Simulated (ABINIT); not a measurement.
# A GW chain in ABINIT: SnS2 (Berndtite-2T), part 2 of 3

Aim: the G0W0 gap of SnS2 (Berndtite-2T) on PBEsol, step by step.

ABINIT 10.8.3; PBEsol and many-body steps on it, plane waves. Known limits of the many-body steps: not at the basis limit; no spin-orbit coupling; coarse k mesh.

So far. Step 2 (Ground state): The gap is indirect, with the least direct gap 0.49 eV higher.

The database entry behind the starting cell differs from later determinations by our own check (c about 0.5 % short), so it need not match the best structure at ambient conditions.

### Step 3. Bands along the symmetry lines

Level of this step: DFT, PBEsol, plane waves, norm-conserving pseudopotentials (ABINIT).

Levels along a band path, at the cheap level, show where the edges lie and whether the meshes to come will hold them.

Input file run.abi:

```
acell 3*1.0 Angstrom
rprim 
  3.639000000016 -0.000000000004 0.000000000000
  -1.819500000005 3.151466444388 0.000000000000
  0.000000000000 0.000000000000 5.868000000000
ntypat 2
znucl 50 16
natom 3
typat 1 2 2
xred 
  0.000000000000 0.000000000000 0.000000000000
  0.333333333333 0.666666666667 0.250000000000
  0.666666666667 0.333333333333 0.750000000000
pp_dirpath "pseudos"
pseudos "Sn.upf, S.upf"
ecut 38
iscf -2
irdden 1
kptopt 0
nkpt 75
kpt 
  0.00000000 0.00000000 0.00000000
  0.06250000 0.00000000 0.00000000
  0.12500000 0.00000000 0.00000000
  0.18750000 0.00000000 0.00000000
  0.25000000 0.00000000 0.00000000
  0.31250000 0.00000000 0.00000000
  0.37500000 0.00000000 0.00000000
  0.43750000 0.00000000 0.00000000
  0.50000000 0.00000000 0.00000000
  0.47916667 0.04166667 0.00000000
  0.45833333 0.08333333 0.00000000
  0.43750000 0.12500000 0.00000000
  0.41666666 0.16666666 0.00000000
  0.39583333 0.20833333 0.00000000
  0.37500000 0.25000000 0.00000000
  0.35416666 0.29166666 0.00000000
  0.33333333 0.33333333 0.00000000
  0.29166666 0.29166666 0.00000000
  0.25000000 0.25000000 0.00000000
  0.20833333 0.20833333 0.00000000
  0.16666666 0.16666666 0.00000000
  0.12500000 0.12500000 0.00000000
  0.08333333 0.08333333 0.00000000
  0.04166667 0.04166667 0.00000000
  0.00000000 0.00000000 0.00000000
  0.00000000 0.00000000 0.06250000
  0.00000000 0.00000000 0.12500000
  0.00000000 0.00000000 0.18750000
  0.00000000 0.00000000 0.25000000
  0.00000000 0.00000000 0.31250000
  0.00000000 0.00000000 0.37500000
  0.00000000 0.00000000 0.43750000
  0.00000000 0.00000000 0.50000000
  0.06250000 0.00000000 0.50000000
  0.12500000 0.00000000 0.50000000
  0.18750000 0.00000000 0.50000000
  0.25000000 0.00000000 0.50000000
  0.31250000 0.00000000 0.50000000
  0.37500000 0.00000000 0.50000000
  0.43750000 0.00000000 0.50000000
  0.50000000 0.00000000 0.50000000
  0.47916667 0.04166667 0.50000000
  0.45833333 0.08333333 0.50000000
  0.43750000 0.12500000 0.50000000
  0.41666666 0.16666666 0.50000000
  0.39583333 0.20833333 0.50000000
  0.37500000 0.25000000 0.50000000
  0.35416666 0.29166666 0.50000000
  0.33333333 0.33333333 0.50000000
  0.29166666 0.29166666 0.50000000
  0.25000000 0.25000000 0.50000000
  0.20833333 0.20833333 0.50000000
  0.16666666 0.16666666 0.50000000
  0.12500000 0.12500000 0.50000000
  0.08333333 0.08333333 0.50000000
  0.04166667 0.04166667 0.50000000
  0.00000000 0.00000000 0.50000000
  0.50000000 0.00000000 0.50000000
  0.50000000 0.00000000 0.43750000
  0.50000000 0.00000000 0.37500000
  0.50000000 0.00000000 0.31250000
  0.50000000 0.00000000 0.25000000
  0.50000000 0.00000000 0.18750000
  0.50000000 0.00000000 0.12500000
  0.50000000 0.00000000 0.06250000
  0.50000000 0.00000000 0.00000000
  0.33333333 0.33333333 0.50000000
  0.33333333 0.33333333 0.43750000
  0.33333333 0.33333333 0.37500000
  0.33333333 0.33333333 0.31250000
  0.33333333 0.33333333 0.25000000
  0.33333333 0.33333333 0.18750000
  0.33333333 0.33333333 0.12500000
  0.33333333 0.33333333 0.06250000
  0.33333333 0.33333333 0.00000000
istwfk *1
nband 27
nbdbuf 5
tolwfr 1e-07
nstep 50
prtwf 0
prtvol 0
indata_prefix "in"
outdata_prefix "out"
tmpdata_prefix "tmp"
```

Started as:

```sh
$ OMP_NUM_THREADS=1 mpirun -n 4 abinit run.abi > log
```

Numbers of over 12 decimals in the logs are rounded to 6 here.

The log of the run:

```text
.Version 10.8.3 of ABINIT. v10.8.2 released Aug 2026.

 Symmetries : space group P-3 m 1 (#164); Bravais hP (primitive hexag.)
[... echo of the input left out ...]
== DATASET  1 ==================================================================
-   mpi_nproc: 4, omp_nthreads: 1 (-1 if OMP is not activated)

--- !DatasetInfo
iteration_state: {dtset: 1, }
dimensions: {natom: 3, nkpt: 75, mband: 27, nsppol: 1, nspinor: 1, nspden: 1, mpw: 5155, }
cutoff_energies: {ecut:  38.0, pawecutdg:  -1.0, }
electrons: {nelect:   3.40000000E+01, charge:   0.00000000E+00, occopt:   1.00000000E+00, tsmear:   1.00000000E-02, }

 Real(R)+Recip(G) space primitive vectors, cartesian coordinates (Bohr,Bohr^-1):
 R(1)=  6.8767134  0.0000000  0.0000000  G(1)=  0.1454183  0.0839573  0.0000000
 R(2)= -3.4383567  5.9554085  0.0000000  G(2)=  0.0000000  0.1679146  0.0000000
 R(3)=  0.0000000  0.0000000 11.0889129  G(3)=  0.0000000  0.0000000  0.0901802
 Unit cell volume ucvol=  4.5413131E+02 bohr^3
 Angles (23,13,12)=  9.00000000E+01  9.00000000E+01  1.20000000E+02 degrees

 getcut: wavevector=  0.0000  0.0000  0.0000  ngfft=  40  40  64
         ecut(hartree)=     38.000   => boxcut(ratio)=   2.07986

--- Pseudopotential description ------------------------------------------------
- Sn Generated using ONCVPSP code by D. R. Hamann
- 50.00000  22.00000  180301                  znucl, zion, pspdat
12 -116133 2 -1 1628                          pspcod,pspxc,lmax,lloc,mmax
     nproj     2     2     2
  pspatm : epsatm=   27.40034533
         --- l  ekb(1:nproj) -->
             0    9.713037   -0.634809
             1    4.010174   -0.276233
             2   -2.400688   -0.611864
 pspatm: atomic psp has been read  and splines computed

- S Generated using ONCVPSP code by D. R. Hamann
- 16.00000   6.00000  180301                  znucl, zion, pspdat
12 -116133 2 -1 1146                          pspcod,pspxc,lmax,lloc,mmax
     nproj     2     2     2
  pspatm : epsatm=    8.71840686
         --- l  ekb(1:nproj) -->
[...]
pspatm: atomic psp has been read  and splines computed

--------------------------------------------------------------------------------

================================================================================
 prteigrs : about to open file out_EIG
 Non-SCF case, kpt    1 (  0.00000  0.00000  0.00000), residuals and eigenvalues=
  4.61E-08  1.71E-08  2.58E-08  1.36E-08  4.44E-08  5.20E-08  1.34E-08  2.20E-08
  6.83E-08  5.65E-08  8.91E-08  3.11E-08  4.19E-08  6.31E-08  3.52E-08  7.48E-08
  6.41E-08  8.32E-08  3.79E-08  5.11E-08  7.61E-08  5.08E-08  2.72E-08  1.15E-06
[...]
-4.5558E+00 -2.9322E+00 -2.9322E+00 -2.9320E+00 -5.9191E-01 -5.9191E-01
 -5.9014E-01 -5.8910E-01 -5.8910E-01 -3.3419E-01 -2.5602E-01 -3.3605E-02
  1.5271E-01  1.5271E-01  1.6299E-01  1.6299E-01  1.7728E-01  2.4561E-01
[...]
Non-SCF case, kpt    2 (  0.06250  0.00000  0.00000), residuals and eigenvalues=
[...]
Non-SCF case, kpt    3 (  0.12500  0.00000  0.00000), residuals and eigenvalues=
[...]
Non-SCF case, kpt   74 (  0.33333  0.33333  0.06250), residuals and eigenvalues=
[...]
Non-SCF case, kpt   75 (  0.33333  0.33333  0.00000), residuals and eigenvalues=
[...]
4.3000E-02  4.3000E-02  5.6014E-02  1.2330E-01  1.2330E-01  2.4893E-01
  4.3134E-01  4.3134E-01  4.5954E-01  4.6090E-01  5.0041E-01  5.0041E-01
[...]
--- !ResultsGS
iteration_state: {dtset: 1, }
comment   : Summary of ground state results
lattice_vectors:
- [  6.8767134,  -0.0000000,   0.0000000, ]
- [ -3.4383567,   5.9554085,   0.0000000, ]
- [  0.0000000,   0.0000000,  11.0889129, ]
lattice_lengths: [   6.87671,    6.87671,   11.08891, ]
lattice_angles: [ 90.000,  90.000, 120.000, ] # degrees, (23, 13, 12)
lattice_volume:   4.5413131E+02
convergence: {deltae:  0.000E+00, res2:  0.000E+00, residm:  9.991E-08, diffor:  0.000E+00, }
etotal    :  -2.43499498E+02
entropy   :   0.00000000E+00
fermie    :   1.77283195E-01
cartesian_stress_tensor: null
pressure_GPa: null
xred      :
- [  0.0000E+00,   0.0000E+00,   0.0000E+00, Sn]
- [  3.3333E-01,   6.6667E-01,   2.5000E-01,  S]
- [  6.6667E-01,   3.3333E-01,   7.5000E-01,  S]
cartesian_forces: null
force_length_stats: {min: null, max: null, mean: null, }

 Integrated electronic density in atomic spheres:
 ------------------------------------------------
 Atom  Sphere_radius  Integrated_density
[...]
================================================================================

 ----iterations are completed or convergence reached----

 Mean square residual over all n,k,spin=   45.271E-09; max=  99.911E-09
 reduced coordinates (array xred) for    3 atoms
[...]
cartesian coordinates (angstrom) at end:
    1      0.000000     0.000000     0.000000
    2      2e-12     2.100978     1.467000
    3      1.819500     1.050489     4.401000
 length scales=  1.889726125908  1.889726125908  1.889726125908 bohr
              =  1.000000000000  1.000000000000  1.000000000000 angstroms
 prteigrs : about to open file out_EIG
 Eigenvalues (hartree) for nkpt=  75  k points:
 kpt#   1, nband= 27, wtk=  1.00000, kpt=  0.0000  0.0000  0.0000 (reduced coord)
[...]
kpt#   2, nband= 27, wtk=  1.00000, kpt=  0.0625  0.0000  0.0000 (reduced coord)
[...]
kpt#   3, nband= 27, wtk=  1.00000, kpt=  0.1250  0.0000  0.0000 (reduced coord)
[...]
kpt#  74, nband= 27, wtk=  1.00000, kpt=  0.3333  0.3333  0.0625 (reduced coord)
[...]
0.63189    0.63558    0.66245
 kpt#  75, nband= 27, wtk=  1.00000, kpt=  0.3333  0.3333  0.0000 (reduced coord)
[...]
-0.58811   -0.24005   -0.24005   -0.09147    0.04300    0.04300    0.05601    0.12330
   0.12330    0.24893    0.43134    0.43134    0.45954    0.46090    0.50041    0.50041
   0.63251    0.63286    0.65016

== END DATASET(S) ==============================================================
================================================================================

 -outvars: echo values of variables after computation  --------
            nband          27
             nkpt          75
          spgroup         164
 [... the other variables as echoed above ...]

 Calculation completed.
```

Wall time 41 s (4 MPI ranks of Arm Neoverse V1, shared host); peak memory 0.42 GiB; 2.7 min of CPU time.

Numbers from this step:

```
gap                        : 1.322 eV
k of the valence top       : 0.0417, 0.0417, 0
k of the conduction bottom : 0.5, 0, 0.3125
least direct gap           : 1.859 eV
```

The gap is 1.322 eV, −0.044 eV from the run before at this level.

Electronic bands along the path, in eV, zero at the top of the highest filled band:

```tsv
point	band 14	band 15	band 16	band 17	band 18	band 19	band 20	band 21
Γ	-0.68	-0.40	-0.40	-0.01	1.85	3.50	5.33	5.33
halfway	-2.25	-1.93	-0.21	-0.17	2.53	4.57	6.08	6.20
M	-2.82	-2.63	-1.10	-0.32	1.63	4.33	5.76	6.03
halfway	-3.28	-2.78	-1.24	-1.15	2.03	5.70	5.92	6.67
K	-3.66	-3.31	-1.48	-1.48	1.94	6.91	6.91	7.67
halfway	-3.39	-1.34	-1.22	-0.17	2.73	5.61	5.66	6.36
Γ	-0.68	-0.40	-0.40	-0.01	1.85	3.50	5.33	5.33
halfway	-0.73	-0.73	-0.32	-0.32	2.57	3.54	5.19	5.19
A	-0.77	-0.77	-0.26	-0.26	3.05	3.58	5.06	5.06
halfway	-1.78	-1.67	-1.37	-0.43	2.27	5.02	6.17	6.33
L	-2.46	-1.87	-0.78	-0.68	1.40	4.55	5.40	6.22
halfway	-3.54	-2.66	-0.60	-0.42	2.30	5.07	5.81	6.18
H	-4.19	-3.70	-0.38	-0.38	3.02	5.24	5.24	6.99
halfway	-2.69	-1.81	-0.90	-0.80	2.71	5.24	6.25	6.33
A	-0.77	-0.77	-0.26	-0.26	3.05	3.58	5.06	5.06
jump to L	-2.46	-1.87	-0.78	-0.68	1.40	4.55	5.40	6.22
halfway	-2.55	-2.43	-0.76	-0.50	1.36	4.42	6.10	6.42
M	-2.82	-2.63	-1.10	-0.32	1.63	4.33	5.76	6.03
jump to H	-4.19	-3.70	-0.38	-0.38	3.02	5.24	5.24	6.99
halfway	-3.96	-3.51	-0.92	-0.92	2.45	6.00	6.00	7.34
K	-3.66	-3.31	-1.48	-1.48	1.94	6.91	6.91	7.67
```

### Step 4. Empty states on the mesh, 3×3×2 mesh, 242 bands

The sums over transitions need many empty states on a uniform mesh; this step solves for them.

Input file run.abi:

```
acell 3*1.0 Angstrom
rprim 
  3.639000000016 -0.000000000004 0.000000000000
  -1.819500000005 3.151466444388 0.000000000000
  0.000000000000 0.000000000000 5.868000000000
ntypat 2
znucl 50 16
natom 3
typat 1 2 2
xred 
  0.000000000000 0.000000000000 0.000000000000
  0.333333333333 0.666666666667 0.250000000000
  0.666666666667 0.333333333333 0.750000000000
pp_dirpath "pseudos"
pseudos "Sn.upf, S.upf"
ecut 38
ngkpt 3 3 2
nshiftk 1
shiftk 0 0 0
kptopt 1
chksymbreak 0
iscf -2
irdden 1
istwfk *1
nband 242
nbdbuf 22
tolwfr 1e-09
nstep 60
prtvol 0
indata_prefix "in"
outdata_prefix "out"
tmpdata_prefix "tmp"
```

The log of the run:

```text
.Version 10.8.3 of ABINIT. v10.8.2 released Aug 2026.

 Symmetries : space group P-3 m 1 (#164); Bravais hP (primitive hexag.)
[... echo of the input left out ...]
== DATASET  1 ==================================================================
-   mpi_nproc: 4, omp_nthreads: 1 (-1 if OMP is not activated)

--- !DatasetInfo
iteration_state: {dtset: 1, }
dimensions: {natom: 3, nkpt: 6, mband: 242, nsppol: 1, nspinor: 1, nspden: 1, mpw: 5155, }
cutoff_energies: {ecut:  38.0, pawecutdg:  -1.0, }
electrons: {nelect:   3.40000000E+01, charge:   0.00000000E+00, occopt:   1.00000000E+00, tsmear:   1.00000000E-02, }

 Real(R)+Recip(G) space primitive vectors, cartesian coordinates (Bohr,Bohr^-1):
 R(1)=  6.8767134  0.0000000  0.0000000  G(1)=  0.1454183  0.0839573  0.0000000
 R(2)= -3.4383567  5.9554085  0.0000000  G(2)=  0.0000000  0.1679146  0.0000000
 R(3)=  0.0000000  0.0000000 11.0889129  G(3)=  0.0000000  0.0000000  0.0901802
 Unit cell volume ucvol=  4.5413131E+02 bohr^3
 Angles (23,13,12)=  9.00000000E+01  9.00000000E+01  1.20000000E+02 degrees

 getcut: wavevector=  0.0000  0.0000  0.0000  ngfft=  40  40  64
         ecut(hartree)=     38.000   => boxcut(ratio)=   2.07986

--- Pseudopotential description ------------------------------------------------
- Sn Generated using ONCVPSP code by D. R. Hamann
- 50.00000  22.00000  180301                  znucl, zion, pspdat
12 -116133 2 -1 1628                          pspcod,pspxc,lmax,lloc,mmax
     nproj     2     2     2
  pspatm : epsatm=   27.40034533
         --- l  ekb(1:nproj) -->
             0    9.713037   -0.634809
             1    4.010174   -0.276233
             2   -2.400688   -0.611864
 pspatm: atomic psp has been read  and splines computed

- S Generated using ONCVPSP code by D. R. Hamann
- 16.00000   6.00000  180301                  znucl, zion, pspdat
12 -116133 2 -1 1146                          pspcod,pspxc,lmax,lloc,mmax
     nproj     2     2     2
  pspatm : epsatm=    8.71840686
         --- l  ekb(1:nproj) -->
[...]
pspatm: atomic psp has been read  and splines computed

--------------------------------------------------------------------------------

================================================================================
 prteigrs : about to open file out_EIG
 Non-SCF case, kpt    1 (  0.00000  0.00000  0.00000), residuals and eigenvalues=
  3.65E-10  2.96E-10  4.17E-10  5.20E-10  5.22E-10  8.14E-10  3.89E-10  3.58E-10
  4.00E-10  1.20E-10  1.80E-10  2.20E-10  1.98E-10  4.45E-10  1.64E-10  2.95E-10
  1.85E-10  2.50E-10  1.50E-10  1.05E-10  2.44E-10  1.90E-10  1.44E-10  3.05E-10
[...]
1.93E-04  3.46E-04
 -4.5558E+00 -2.9322E+00 -2.9322E+00 -2.9320E+00 -5.9191E-01 -5.9191E-01
 -5.9014E-01 -5.8910E-01 -5.8910E-01 -3.3419E-01 -2.5602E-01 -3.3605E-02
  1.5271E-01  1.5271E-01  1.6299E-01  1.6299E-01  1.7728E-01  2.4561E-01
[...]
4.3568E+00  4.3570E+00  4.3688E+00  4.3688E+00  4.3725E+00  4.3891E+00
  4.4157E+00  4.4157E+00  4.4203E+00  4.4203E+00  4.4488E+00  4.4557E+00
  4.4560E+00  4.4974E+00
 prteigrs : prtvol=0 or 1, do not print more k-points.

--- !ResultsGS
iteration_state: {dtset: 1, }
comment   : Summary of ground state results
lattice_vectors:
- [  6.8767134,  -0.0000000,   0.0000000, ]
- [ -3.4383567,   5.9554085,   0.0000000, ]
- [  0.0000000,   0.0000000,  11.0889129, ]
lattice_lengths: [   6.87671,    6.87671,   11.08891, ]
lattice_angles: [ 90.000,  90.000, 120.000, ] # degrees, (23, 13, 12)
lattice_volume:   4.5413131E+02
convergence: {deltae:  0.000E+00, res2:  0.000E+00, residm:  9.947E-10, diffor:  0.000E+00, }
etotal    :  -2.43499498E+02
entropy   :   0.00000000E+00
fermie    :   1.77283195E-01
cartesian_stress_tensor: null
pressure_GPa: null
xred      :
- [  0.0000E+00,   0.0000E+00,   0.0000E+00, Sn]
- [  3.3333E-01,   6.6667E-01,   2.5000E-01,  S]
- [  6.6667E-01,   3.3333E-01,   7.5000E-01,  S]
cartesian_forces: null
force_length_stats: {min: null, max: null, mean: null, }

 Integrated electronic density in atomic spheres:
 ------------------------------------------------
 Atom  Sphere_radius  Integrated_density
[...]
================================================================================

 ----iterations are completed or convergence reached----

 Mean square residual over all n,k,spin=   36.987E-11; max=  99.465E-11
 reduced coordinates (array xred) for    3 atoms
[...]
0.333333333333      0.666666666667      0.250000000000
       0.666666666667      0.333333333333      0.750000000000

 cartesian coordinates (angstrom) at end:
    1      0.000000     0.000000     0.000000
    2      2e-12     2.100978     1.467000
    3      1.819500     1.050489     4.401000
 length scales=  1.889726125908  1.889726125908  1.889726125908 bohr
              =  1.000000000000  1.000000000000  1.000000000000 angstroms
 prteigrs : about to open file out_EIG
 Eigenvalues (hartree) for nkpt=   6  k points:
 kpt#   1, nband=242, wtk=  0.05556, kpt=  0.0000  0.0000  0.0000 (reduced coord)
[...]
4.33358    4.33358    4.35681    4.35684    4.35684    4.35697    4.36883    4.36883
   4.37253    4.38912    4.41574    4.41574    4.42029    4.42030    4.44879    4.45566
   4.45603    4.49743
 prteigrs : prtvol=0 or 1, do not print more k-points.

== END DATASET(S) ==============================================================
================================================================================

 -outvars: echo values of variables after computation  --------
            nband         242
             nkpt           6
          spgroup         164
 [... the other variables as echoed above ...]

 Calculation completed.
```

Elapsed: 2 min, on 4 MPI ranks; peak memory 0.43 GiB; 8 min of CPU time.

Numbers from this step:

| Item | Value |
| --- | --- |
| gap | 1.819 eV |
| k of the valence top | 0, 0, 0 |
| k of the conduction bottom | 0.3333, 0, 0.5 |
| least direct gap | 1.859 eV |
| k points computed | 6 |
| lowest point of the top converged band, above the valence top | 110.1868 eV |

On this mesh the gap is 1.819 eV. The earlier step found 1.366 eV, so this mesh misses an edge.

### Step 5. Screening, 3×3×2 mesh, 220 bands, screening to 179.6 eV

The RPA dielectric matrix is built and inverted for each q.

This step: RPA screening on PBEsol, plane waves, norm-conserving pseudopotentials.

run.abi: that of step 4 with these lines changed.

```diff
@@ -21,10 +21,11 @@
 chksymbreak 0
-iscf -2
-irdden 1
 istwfk *1
-nband 242
-nbdbuf 22
-tolwfr 1e-09
-nstep 60
-prtvol 0
+occopt 1
+irdwfk 1
+optdriver 3
+nband 220
+ecuteps 6.6
+inclvkb 2
+awtr 1
+symchi 1
 indata_prefix "in"
```

The log of the run:

```text
.Version 10.8.3 of ABINIT. v10.8.2 released Aug 2026.

 Symmetries : space group P-3 m 1 (#164); Bravais hP (primitive hexag.)
[... echo of the input left out ...]
== DATASET  1 ==================================================================
-   mpi_nproc: 4, omp_nthreads: 1 (-1 if OMP is not activated)

--- !DatasetInfo
iteration_state: {dtset: 1, }
dimensions: {natom: 3, nkpt: 6, mband: 220, nsppol: 1, nspinor: 1, nspden: 1, mpw: 5155, }
cutoff_energies: {ecut:  38.0, pawecutdg:  -1.0, }
electrons: {nelect:   3.40000000E+01, charge:   0.00000000E+00, occopt:   1.00000000E+00, tsmear:   1.00000000E-02, }

 SCREENING: Calculation of the susceptibility and dielectric matrices

 Based on a program developped by R.W. Godby, V. Olevano, G. Onida, and L. Reining.
 Incorporated in ABINIT by V. Olevano, G.-M. Rignanese, and M. Torrent.
.Using double precision arithmetic ; gwpc =  8

[... cell and pseudopotentials left out ...]
--------------------------------------------------------------------------------

 ==== K-mesh for the wavefunctions ====
 Number of points in the irreducible wedge :     6
[... list of points left out ...]
 Together with 12 symmetry operations and time-reversal symmetry
 yields    18 points in the full Brillouin Zone.

 ==== Q-mesh for the screening function ====
 Number of points in the irreducible wedge :     6
[... list of points left out ...]
 Together with 12 symmetry operations and time-reversal symmetry
 yields    18 points in the full Brillouin Zone.

 setmesh: FFT mesh size selected  =    24x   24x   45
          total number of points  =        25920

 vcoul_init : cutoff-mode = AUXILIARY_FUNCTION
 q-points for optical limit:   1
     1)      0.000010    0.000020    0.000030

- screening: taking advantage of time-reversal symmetry
- Maximum band index for partially occupied states nbvw = 17
- Remaining bands to be divided among processors   nbcw = 203
- Number of bands treated by each node ~50

 Number of electrons calculated from density =   34.0000; Expected =   34.0000
 average of density, n =  0.074868
 r_s =    1.4719
 omega_plasma =   26.3939 [eV]

 calculating chi0 at frequencies [eV] :
  1    0.000000E+00    0.000000E+00
  2    0.000000E+00    2.639395E+01

--------------------------------------------------------------------------------
  q-point number  1        q = ( 0.000000, 0.000000, 0.000000) [r.l.u.]
--------------------------------------------------------------------------------
[... chi0 elements left out ...]
 For q-point:  0.000010 0.000020 0.000030
  dielectric constant =  11.8926
  dielectric constant without local fields =  13.7777

  Average fulfillment of the sum rule on Im[epsilon] for q-point    1 :     78.00  [%]
[... wings left out ...]
  q-point number  2        q = ( 0.333333, 0.000000, 0.000000) [r.l.u.]
--------------------------------------------------------------------------------
[... chi0 elements left out ...]
  Average fulfillment of the sum rule on Im[epsilon] for q-point    2 :     81.38  [%]

 [... 4 further q-points ...]
```

Elapsed: 53 s, on 4 MPI ranks; peak memory 1.1 GiB; 3.5 min of CPU time.

This step gave:

| Property | Result |
| --- | --- |
| ε∞ with local fields, on this mesh, along the program's q direction | 11.89 |
| the same without local fields | 13.78 |
| plasma frequency | 26.39 eV |
| plane waves in the screening matrix | 373 |

Local fields lower ε∞ by 14 %. On a Γ-centred mesh this coarse the value itself is usually too large, while a short band sum pulls it down.

(Continued in part 3 of 3.)

[Paths, hosts, dates, memory and timing lines, banners, echoed tables and standing remarks are left out of the program output.]

[Logs are printed without paths, hosts, clocks, repeated set-up lines and the standing remarks that a program may print on its own settings, such as how far it seeks lower states.]

[Runs of the session that timed out or met a known fault of the program may be left out.]

[Hosts, paths, dates, database ids (printed as entryN), source tags and the programs' standing remarks are cut or masked in the printed files.]

[G0W0 gaps are taken among the corrected bands and points alone; a level outside them can change the order at an edge.]

[Where the unnamed code stands beside ABINIT at settings called matched, ABINIT's density can come from a denser mesh and the files from another edition; pairs whose starting gaps differed by over 0.03 eV were left out, so agreement reads better than it is.]
